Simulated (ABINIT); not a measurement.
# KBr (Pm-3m): G0W0 in ABINIT against the wavefunction cutoff in GW

Wanted: the cheapest wavefunction cutoff in GW that holds the gap of KBr (Pm-3m).

Method: LDA and many-body steps on it, plane waves, in ABINIT 10.8.3.

**1. The starting structure**

It takes space group Pm-3m (No. 221, cubic). The conventional cell has a = 4.043 Å, b = 4.043 Å, c = 4.043 Å, α = 90.00°, β = 90.00°, γ = 90.00°. Nearest to K lie 8 Br at 3.50 Å. Nearest to Br lie 8 K at 3.50 Å. Farther neighbours and most contacts between anions are not listed.

Coordinates:

```cif
data_structure
_symmetry_space_group_name_H-M 'P 1'
_symmetry_Int_Tables_number 1
_cell_length_a 4.0435
_cell_length_b 4.0435
_cell_length_c 4.0435
_cell_angle_alpha 90.000
_cell_angle_beta 90.000
_cell_angle_gamma 90.000
_cell_volume 66.11
loop_
_atom_site_label
_atom_site_type_symbol
_atom_site_fract_x
_atom_site_fract_y
_atom_site_fract_z
_atom_site_occupancy
K1 K 0.00000 0.00000 0.00000 1
Br2 Br 0.50000 0.50000 0.50000 1
```

The cell and positions are those that the Materials Project relaxed with its own functionals (PBE, PBE+U or r2SCAN), kept fixed. This is not the form that KBr usually takes at ambient conditions.

**2. Screening, 2×2×2 mesh, 35 bands, screening to 106.1 eV**

This step: ABINIT 10.8.3; RPA screening on LDA, plane waves, norm-conserving pseudopotentials.

The RPA dielectric matrix is built and inverted for each q.

The input, run.abi:

```
acell 3*1.0 Angstrom
rprim 
  4.043499000000 0.000000000000 0.000000000000
  0.000000000000 4.043499000000 0.000000000000
  0.000000000000 0.000000000000 4.043499000000
ntypat 2
znucl 19 35
natom 2
typat 1 2
xred 
  0.000000000000 0.000000000000 0.000000000000
  0.500000000000 0.500000000000 0.500000000000
pp_dirpath "pseudos"
pseudos "K.upf, Br.upf"
ecut 32
ngkpt 2 2 2
nshiftk 1
shiftk 0 0 0
kptopt 1
chksymbreak 0
istwfk *1
occopt 1
irdwfk 1
optdriver 3
nband 35
ecuteps 3.9
inclvkb 2
awtr 1
symchi 1
ecutwfn 9.6
indata_prefix "in"
outdata_prefix "out"
tmpdata_prefix "tmp"
```

On the command line:

```console
> OMP_NUM_THREADS=1 mpirun -n 4 abinit run.abi > log
```

Output:

```text
.Version 10.8.3 of ABINIT. v10.8.2 released Aug 2026.

 Symmetries : space group Pm -3 m (#221); Bravais cP (primitive cubic)
[... echo of the input left out ...]
== DATASET  1 ==================================================================
-   mpi_nproc: 4, omp_nthreads: 1 (-1 if OMP is not activated)

--- !DatasetInfo
iteration_state: {dtset: 1, }
dimensions: {natom: 2, nkpt: 4, mband: 35, nsppol: 1, nspinor: 1, nspden: 1, mpw: 642, }
cutoff_energies: {ecut:   9.6, pawecutdg:  -1.0, }
electrons: {nelect:   1.60000000E+01, charge:   0.00000000E+00, occopt:   1.00000000E+00, tsmear:   1.00000000E-02, }

 SCREENING: Calculation of the susceptibility and dielectric matrices

 Based on a program developped by R.W. Godby, V. Olevano, G. Onida, and L. Reining.
 Incorporated in ABINIT by V. Olevano, G.-M. Rignanese, and M. Torrent.
.Using double precision arithmetic ; gwpc =  8

[... cell and pseudopotentials left out ...]
--------------------------------------------------------------------------------

 ==== K-mesh for the wavefunctions ====
 Number of points in the irreducible wedge :     4
[... list of points left out ...]
 Together with 48 symmetry operations and time-reversal symmetry
 yields     8 points in the full Brillouin Zone.

 ==== Q-mesh for the screening function ====
 Number of points in the irreducible wedge :     4
[... list of points left out ...]
 Together with 48 symmetry operations and time-reversal symmetry
 yields     8 points in the full Brillouin Zone.

 setmesh: FFT mesh size selected  =    18x   18x   18
          total number of points  =         5832

 vcoul_init : cutoff-mode = AUXILIARY_FUNCTION
 q-points for optical limit:   1
     1)      0.000010    0.000020    0.000030

- screening: taking advantage of time-reversal symmetry
- Maximum band index for partially occupied states nbvw = 8
- Remaining bands to be divided among processors   nbcw = 27
- Number of bands treated by each node ~6

 Number of electrons calculated from density =   15.9757; Expected =   16.0000
 average of density, n =  0.035809
 r_s =    1.8821
 omega_plasma =   18.2537 [eV]

 calculating chi0 at frequencies [eV] :
  1    0.000000E+00    0.000000E+00
  2    0.000000E+00    1.825371E+01

--------------------------------------------------------------------------------
  q-point number  1        q = ( 0.000000, 0.000000, 0.000000) [r.l.u.]
--------------------------------------------------------------------------------
[... chi0 elements left out ...]
 For q-point:  0.000010 0.000020 0.000030
  dielectric constant =   3.7677
  dielectric constant without local fields =   4.4333

  Average fulfillment of the sum rule on Im[epsilon] for q-point    1 :     47.23  [%]
[... wings left out ...]
  q-point number  2        q = ( 0.500000, 0.000000, 0.000000) [r.l.u.]
--------------------------------------------------------------------------------
[... chi0 elements left out ...]
  Average fulfillment of the sum rule on Im[epsilon] for q-point    2 :     62.63  [%]

 [... 2 further q-points ...]
```

Run time: 1.9 s. Hardware: 4 MPI ranks of Arm Neoverse V2, shared host; peak memory 0.07 GiB; 7.5 s of CPU time.

Numbers from this step:

| Property | Result |
| --- | --- |
| ε∞ with local fields, on this mesh, along the program's q direction | 3.768 |
| the same without local fields | 4.433 |
| plasma frequency | 18.25 eV |
| plane waves in the screening matrix | 171 |

Local fields lower ε∞ by 15 %. On a Γ-centred mesh this coarse the value itself is usually too large, while a short band sum pulls it down.

**3. 9.6 Ha**

This step: G0W0 on LDA, plane waves, norm-conserving pseudopotentials.

Edit run.abi of step 2 so:

```diff
@@ -23,8 +23,17 @@
 irdwfk 1
-optdriver 3
+optdriver 4
 nband 35
+gwcalctyp 0
+ecutsigx 9.6
+symsigma 1
+nkptgw 2
+kptgw 
+  0.5000000000 0.5000000000 0.0000000000
+  0.0000000000 0.0000000000 0.0000000000
+bdgw 
+  6 10
+  6 11
 ecuteps 3.9
-inclvkb 2
-awtr 1
-symchi 1
+irdscr 1
+ppmodel 1
 ecutwfn 9.6
```

Output:

```text
.Version 10.8.3 of ABINIT. v10.8.2 released Aug 2026.

 Symmetries : space group Pm -3 m (#221); Bravais cP (primitive cubic)
[... echo of the input left out ...]
== DATASET  1 ==================================================================
-   mpi_nproc: 4, omp_nthreads: 1 (-1 if OMP is not activated)

--- !DatasetInfo
iteration_state: {dtset: 1, }
dimensions: {natom: 2, nkpt: 4, mband: 35, nsppol: 1, nspinor: 1, nspden: 1, mpw: 642, }
cutoff_energies: {ecut:   9.6, pawecutdg:  -1.0, }
electrons: {nelect:   1.60000000E+01, charge:   0.00000000E+00, occopt:   1.00000000E+00, tsmear:   1.00000000E-02, }

 SIGMA: Calculation of the GW corrections

 Based on a program developped by R.W. Godby, V. Olevano, G. Onida, and L. Reining.
 Incorporated in ABINIT by V. Olevano, G.-M. Rignanese, and M. Torrent.
.Using double precision arithmetic ; gwpc =  8

[... cell and pseudopotentials left out ...]
--------------------------------------------------------------------------------

 ==== K-mesh for the wavefunctions ====
 Number of points in the irreducible wedge :     4
[... list of points left out ...]
 Together with 48 symmetry operations and time-reversal symmetry
 yields     8 points in the full Brillouin Zone.

 ==== Q-mesh for screening function ====
 Number of points in the irreducible wedge :     4
[... list of points left out ...]
 Together with 48 symmetry operations and time-reversal symmetry
 yields     8 points in the full Brillouin Zone.

 vcoul_init : cutoff-mode = AUXILIARY_FUNCTION
 q-points for optical limit:   1
     1)      0.000010    0.000020    0.000030
 setmesh: FFT mesh size selected  =    24x   24x   24
          total number of points  =        13824

 Number of electrons calculated from density =   15.9757; Expected =   16.0000
 average of density, n =  0.035809
 r_s =    1.8821
 omega_plasma =   18.2537 [eV]

 === KS Band Gaps ===
  >>>> For spin  1
   Minimum direct gap =   3.7415 [eV], located at k-point      :   0.0000  0.0000  0.0000
   Fundamental gap    =   3.4734 [eV], Top of valence bands at :   0.5000  0.5000  0.0000
                                       Bottom of conduction at :   0.0000  0.0000  0.0000
 SIGMA fundamental parameters:
 PLASMON POLE MODEL  1
 number of plane-waves for SigmaX                  619
 number of plane-waves for SigmaC and W            171
 number of plane-waves for wavefunctions           619
 number of bands                                    35
 number of independent spin polarizations            1
 number of spinorial components                      1
 number of k-points in IBZ                           4
 number of q-points in IBZ                           4
 number of symmetry operations                      48
 number of k-points in BZ                            8
 number of q-points in BZ                            8
 number of frequencies for dSigma/dE                 9
 frequency step for dSigma/dE [eV]                0.25
 number of omega for Sigma on real axis              0
 max omega for Sigma on real axis  [eV]           0.00
 zcut for avoiding poles [eV]                     0.10

 EPSILON^-1 parameters (SCR file):
 dimension of the eps^-1 matrix on file            171
 dimension of the eps^-1 matrix used               171
 number of plane-waves for wavefunctions           619
 number of bands                                    35
 number of q-points in IBZ                           4
 number of frequencies                               2
 number of real frequencies                          1
 number of imag frequencies                          1

 matrix elements of self-energy operator (all in [eV])

 Perturbative Calculation

--- !SelfEnergy_ee
iteration_state: {dtset: 1, }
kpoint     : [   0.500,    0.500,    0.000, ]
spin       : 1
KS_gap     :    4.912
QP_gap     :    7.281
Delta_QP_KS:    2.368
data: !SigmaeeData |
     Band     E0 <VxcDFT>   SigX SigC(E0)      Z dSigC/dE  Sig(E)    E-E0       E
        6  -0.485 -11.759 -15.558   2.552   0.803  -0.245 -12.760  -1.001  -1.487
        7  -0.485 -11.759 -15.558   2.552   0.803  -0.245 -12.760  -1.001  -1.487
        8   0.934 -12.842 -16.585   2.712   0.812  -0.231 -13.679  -0.837   0.097
        9   5.846  -7.775  -3.085  -2.889   0.850  -0.176  -6.244   1.531   7.377
       10   7.173  -8.921  -3.758  -2.834   0.848  -0.180  -6.947   1.974   9.148

--- !SelfEnergy_ee
iteration_state: {dtset: 1, }
kpoint     : [   0.000,    0.000,    0.000, ]
spin       : 1
KS_gap     :    3.741
QP_gap     :    6.011
Delta_QP_KS:    2.270
data: !SigmaeeData |
     Band     E0 <VxcDFT>   SigX SigC(E0)      Z dSigC/dE  Sig(E)    E-E0       E
        6   0.666 -12.625 -16.373   2.676   0.812  -0.231 -13.496  -0.871  -0.205
        7   0.666 -12.625 -16.373   2.676   0.812  -0.231 -13.496  -0.871  -0.205
        8   0.666 -12.625 -16.373   2.676   0.812  -0.231 -13.496  -0.871  -0.205
        9   4.407  -7.804  -3.176  -2.980   0.849  -0.178  -6.405   1.399   5.806
       10   6.528  -8.240  -3.303  -2.820   0.850  -0.176  -6.440   1.800   8.327
       11   6.528  -8.240  -3.303  -2.820   0.850  -0.176  -6.440   1.800   8.327

== END DATASET(S) ==============================================================
================================================================================

 -outvars: echo values of variables after computation  --------
           etotal      0.0000000000E+00
            nband          35
             nkpt           4
          spgroup         221
 [... the other variables as echoed above ...]

 Calculation completed.
```

Elapsed: 2.4 s, on 4 MPI ranks; peak memory 0.08 GiB.

Numbers from this step:

```
G0W0 gap on the points computed              : 5.709 eV
starting gap on the mesh                     : 3.473 eV
k of the valence top                         : 0.5, 0.5, 0
k of the conduction bottom                   : 0, 0, 0
Z at the valence top                         : 0.812
Z at the conduction bottom                   : 0.849
least direct G0W0 gap on the computed points : 6.011 eV
```

**4. Screening, 2×2×2 mesh, 35 bands, screening to 106.1 eV**

This step: RPA screening on LDA, plane waves, norm-conserving pseudopotentials.

Edit run.abi of step 3 so:

```diff
@@ -23,18 +23,9 @@
 irdwfk 1
-optdriver 4
+optdriver 3
 nband 35
-gwcalctyp 0
-ecutsigx 9.6
-symsigma 1
-nkptgw 2
-kptgw 
-  0.5000000000 0.5000000000 0.0000000000
-  0.0000000000 0.0000000000 0.0000000000
-bdgw 
-  6 10
-  6 11
 ecuteps 3.9
-irdscr 1
-ppmodel 1
-ecutwfn 9.6
+inclvkb 2
+awtr 1
+symchi 1
+ecutwfn 16
 indata_prefix "in"
```

Output:

```text
.Version 10.8.3 of ABINIT. v10.8.2 released Aug 2026.

 Symmetries : space group Pm -3 m (#221); Bravais cP (primitive cubic)
[... echo of the input left out ...]
== DATASET  1 ==================================================================
-   mpi_nproc: 4, omp_nthreads: 1 (-1 if OMP is not activated)

--- !DatasetInfo
iteration_state: {dtset: 1, }
dimensions: {natom: 2, nkpt: 4, mband: 35, nsppol: 1, nspinor: 1, nspden: 1, mpw: 1406, }
cutoff_energies: {ecut:  16.0, pawecutdg:  -1.0, }
electrons: {nelect:   1.60000000E+01, charge:   0.00000000E+00, occopt:   1.00000000E+00, tsmear:   1.00000000E-02, }

 SCREENING: Calculation of the susceptibility and dielectric matrices

 Based on a program developped by R.W. Godby, V. Olevano, G. Onida, and L. Reining.
 Incorporated in ABINIT by V. Olevano, G.-M. Rignanese, and M. Torrent.
.Using double precision arithmetic ; gwpc =  8

[... cell and pseudopotentials left out ...]
--------------------------------------------------------------------------------

 ==== K-mesh for the wavefunctions ====
 Number of points in the irreducible wedge :     4
[... list of points left out ...]
 Together with 48 symmetry operations and time-reversal symmetry
 yields     8 points in the full Brillouin Zone.

 ==== Q-mesh for the screening function ====
 Number of points in the irreducible wedge :     4
[... list of points left out ...]
 Together with 48 symmetry operations and time-reversal symmetry
 yields     8 points in the full Brillouin Zone.

 setmesh: FFT mesh size selected  =    24x   24x   24
          total number of points  =        13824

 vcoul_init : cutoff-mode = AUXILIARY_FUNCTION
 q-points for optical limit:   1
     1)      0.000010    0.000020    0.000030

- screening: taking advantage of time-reversal symmetry
- Maximum band index for partially occupied states nbvw = 8
- Remaining bands to be divided among processors   nbcw = 27
- Number of bands treated by each node ~6

 Number of electrons calculated from density =   15.9977; Expected =   16.0000
 average of density, n =  0.035858
 r_s =    1.8812
 omega_plasma =   18.2663 [eV]

 calculating chi0 at frequencies [eV] :
  1    0.000000E+00    0.000000E+00
  2    0.000000E+00    1.826625E+01

--------------------------------------------------------------------------------
  q-point number  1        q = ( 0.000000, 0.000000, 0.000000) [r.l.u.]
--------------------------------------------------------------------------------
[... chi0 elements left out ...]
 For q-point:  0.000010 0.000020 0.000030
  dielectric constant =   3.7596
  dielectric constant without local fields =   4.4175

  Average fulfillment of the sum rule on Im[epsilon] for q-point    1 :     47.39  [%]
[... wings left out ...]
  q-point number  2        q = ( 0.500000, 0.000000, 0.000000) [r.l.u.]
--------------------------------------------------------------------------------
[... chi0 elements left out ...]
  Average fulfillment of the sum rule on Im[epsilon] for q-point    2 :     62.77  [%]

 [... 2 further q-points ...]
```

Wall time 2.1 s (4 MPI ranks); peak memory 0.08 GiB.

This step gave:

- ε∞ with local fields, on this mesh, along the program's q direction: 3.760
- the same without local fields: 4.418
- plasma frequency: 18.27 eV
- plane waves in the screening matrix: 171

**5. 16 Ha**

The self-energy is evaluated for the states that the input lists, and the levels follow from it, in one-shot runs by the linearised quasiparticle equation.

This step: G0W0 on LDA, plane waves, norm-conserving pseudopotentials.

Edit run.abi of step 4 so:

```diff
@@ -23,8 +23,17 @@
 irdwfk 1
-optdriver 3
+optdriver 4
 nband 35
+gwcalctyp 0
+ecutsigx 16
+symsigma 1
+nkptgw 2
+kptgw 
+  0.5000000000 0.5000000000 0.0000000000
+  0.0000000000 0.0000000000 0.0000000000
+bdgw 
+  6 10
+  6 11
 ecuteps 3.9
-inclvkb 2
-awtr 1
-symchi 1
+irdscr 1
+ppmodel 1
 ecutwfn 16
```

Output:

```text
.Version 10.8.3 of ABINIT. v10.8.2 released Aug 2026.

 Symmetries : space group Pm -3 m (#221); Bravais cP (primitive cubic)
[... echo of the input left out ...]
== DATASET  1 ==================================================================
-   mpi_nproc: 4, omp_nthreads: 1 (-1 if OMP is not activated)

--- !DatasetInfo
iteration_state: {dtset: 1, }
dimensions: {natom: 2, nkpt: 4, mband: 35, nsppol: 1, nspinor: 1, nspden: 1, mpw: 1406, }
cutoff_energies: {ecut:  16.0, pawecutdg:  -1.0, }
electrons: {nelect:   1.60000000E+01, charge:   0.00000000E+00, occopt:   1.00000000E+00, tsmear:   1.00000000E-02, }

 SIGMA: Calculation of the GW corrections

 Based on a program developped by R.W. Godby, V. Olevano, G. Onida, and L. Reining.
 Incorporated in ABINIT by V. Olevano, G.-M. Rignanese, and M. Torrent.
.Using double precision arithmetic ; gwpc =  8

[... cell and pseudopotentials left out ...]
--------------------------------------------------------------------------------

 ==== K-mesh for the wavefunctions ====
 Number of points in the irreducible wedge :     4
[... list of points left out ...]
 Together with 48 symmetry operations and time-reversal symmetry
 yields     8 points in the full Brillouin Zone.

 ==== Q-mesh for screening function ====
 Number of points in the irreducible wedge :     4
[... list of points left out ...]
 Together with 48 symmetry operations and time-reversal symmetry
 yields     8 points in the full Brillouin Zone.

 vcoul_init : cutoff-mode = AUXILIARY_FUNCTION
 q-points for optical limit:   1
     1)      0.000010    0.000020    0.000030
 setmesh: FFT mesh size selected  =    27x   27x   27
          total number of points  =        19683

 Number of electrons calculated from density =   15.9977; Expected =   16.0000
[...]
number of omega for Sigma on real axis              0
 max omega for Sigma on real axis  [eV]           0.00
 zcut for avoiding poles [eV]                     0.10

 EPSILON^-1 parameters (SCR file):
 dimension of the eps^-1 matrix on file            171
 dimension of the eps^-1 matrix used               171
 number of plane-waves for wavefunctions          1357
 number of bands                                    35
 number of q-points in IBZ                           4
 number of frequencies                               2
 number of real frequencies                          1
 number of imag frequencies                          1

 matrix elements of self-energy operator (all in [eV])

 Perturbative Calculation

--- !SelfEnergy_ee
iteration_state: {dtset: 1, }
kpoint     : [   0.500,    0.500,    0.000, ]
spin       : 1
KS_gap     :    4.912
QP_gap     :    7.279
Delta_QP_KS:    2.366
data: !SigmaeeData |
     Band     E0 <VxcDFT>   SigX SigC(E0)      Z dSigC/dE  Sig(E)    E-E0       E
        6  -0.485 -11.785 -15.594   2.557   0.835  -0.197 -12.830  -1.046  -1.531
        7  -0.485 -11.785 -15.594   2.557   0.835  -0.197 -12.830  -1.046  -1.531
        8   0.934 -12.876 -16.621   2.715   0.811  -0.233 -13.712  -0.836   0.098
[...]
--- !SelfEnergy_ee
iteration_state: {dtset: 1, }
kpoint     : [   0.000,    0.000,    0.000, ]
spin       : 1
KS_gap     :    3.741
QP_gap     :    6.005
Delta_QP_KS:    2.264
data: !SigmaeeData |
     Band     E0 <VxcDFT>   SigX SigC(E0)      Z dSigC/dE  Sig(E)    E-E0       E
[...]
10   6.528  -8.321  -3.359  -2.838   0.849  -0.178  -6.519   1.802   8.330
       11   6.528  -8.321  -3.359  -2.838   0.849  -0.178  -6.519   1.802   8.330

== END DATASET(S) ==============================================================
================================================================================

 -outvars: echo values of variables after computation  --------
           etotal      0.0000000000E+00
            nband          35
             nkpt           4
          spgroup         221
 [... the other variables as echoed above ...]

 Calculation completed.
```

It took 2.5 s on 4 MPI ranks; peak memory 0.09 GiB.

This step gave:

```
G0W0 gap on the points computed              : 5.701 eV
starting gap on the mesh                     : 3.473 eV
k of the valence top                         : 0.5, 0.5, 0
k of the conduction bottom                   : 0, 0, 0
Z at the valence top                         : 0.811
Z at the conduction bottom                   : 0.848
least direct G0W0 gap on the computed points : 6.005 eV
```

The gap on the mesh goes from 3.47 eV to 5.70 eV, a correction of +2.23 eV.

(Continued in part 2 of 2.)

[Paths, hosts, dates, memory and timing lines, banners, echoed tables and standing remarks are left out of the program output.]

[Logs are printed without paths, hosts, clocks, repeated set-up lines and the standing remarks that a program may print on its own settings, such as how far it seeks lower states.]

[Runs of the session that timed out or met a known fault of the program may be left out.]

[Hosts, paths, dates, database ids (printed as entryN), source tags and the programs' standing remarks are cut or masked in the printed files.]

[G0W0 gaps are taken among the corrected bands and points alone; a level outside them can change the order at an edge.]

[Where the unnamed code stands beside ABINIT at settings called matched, ABINIT's density can come from a denser mesh and the files from another edition; pairs whose starting gaps differed by over 0.03 eV were left out, so agreement reads better than it is.]
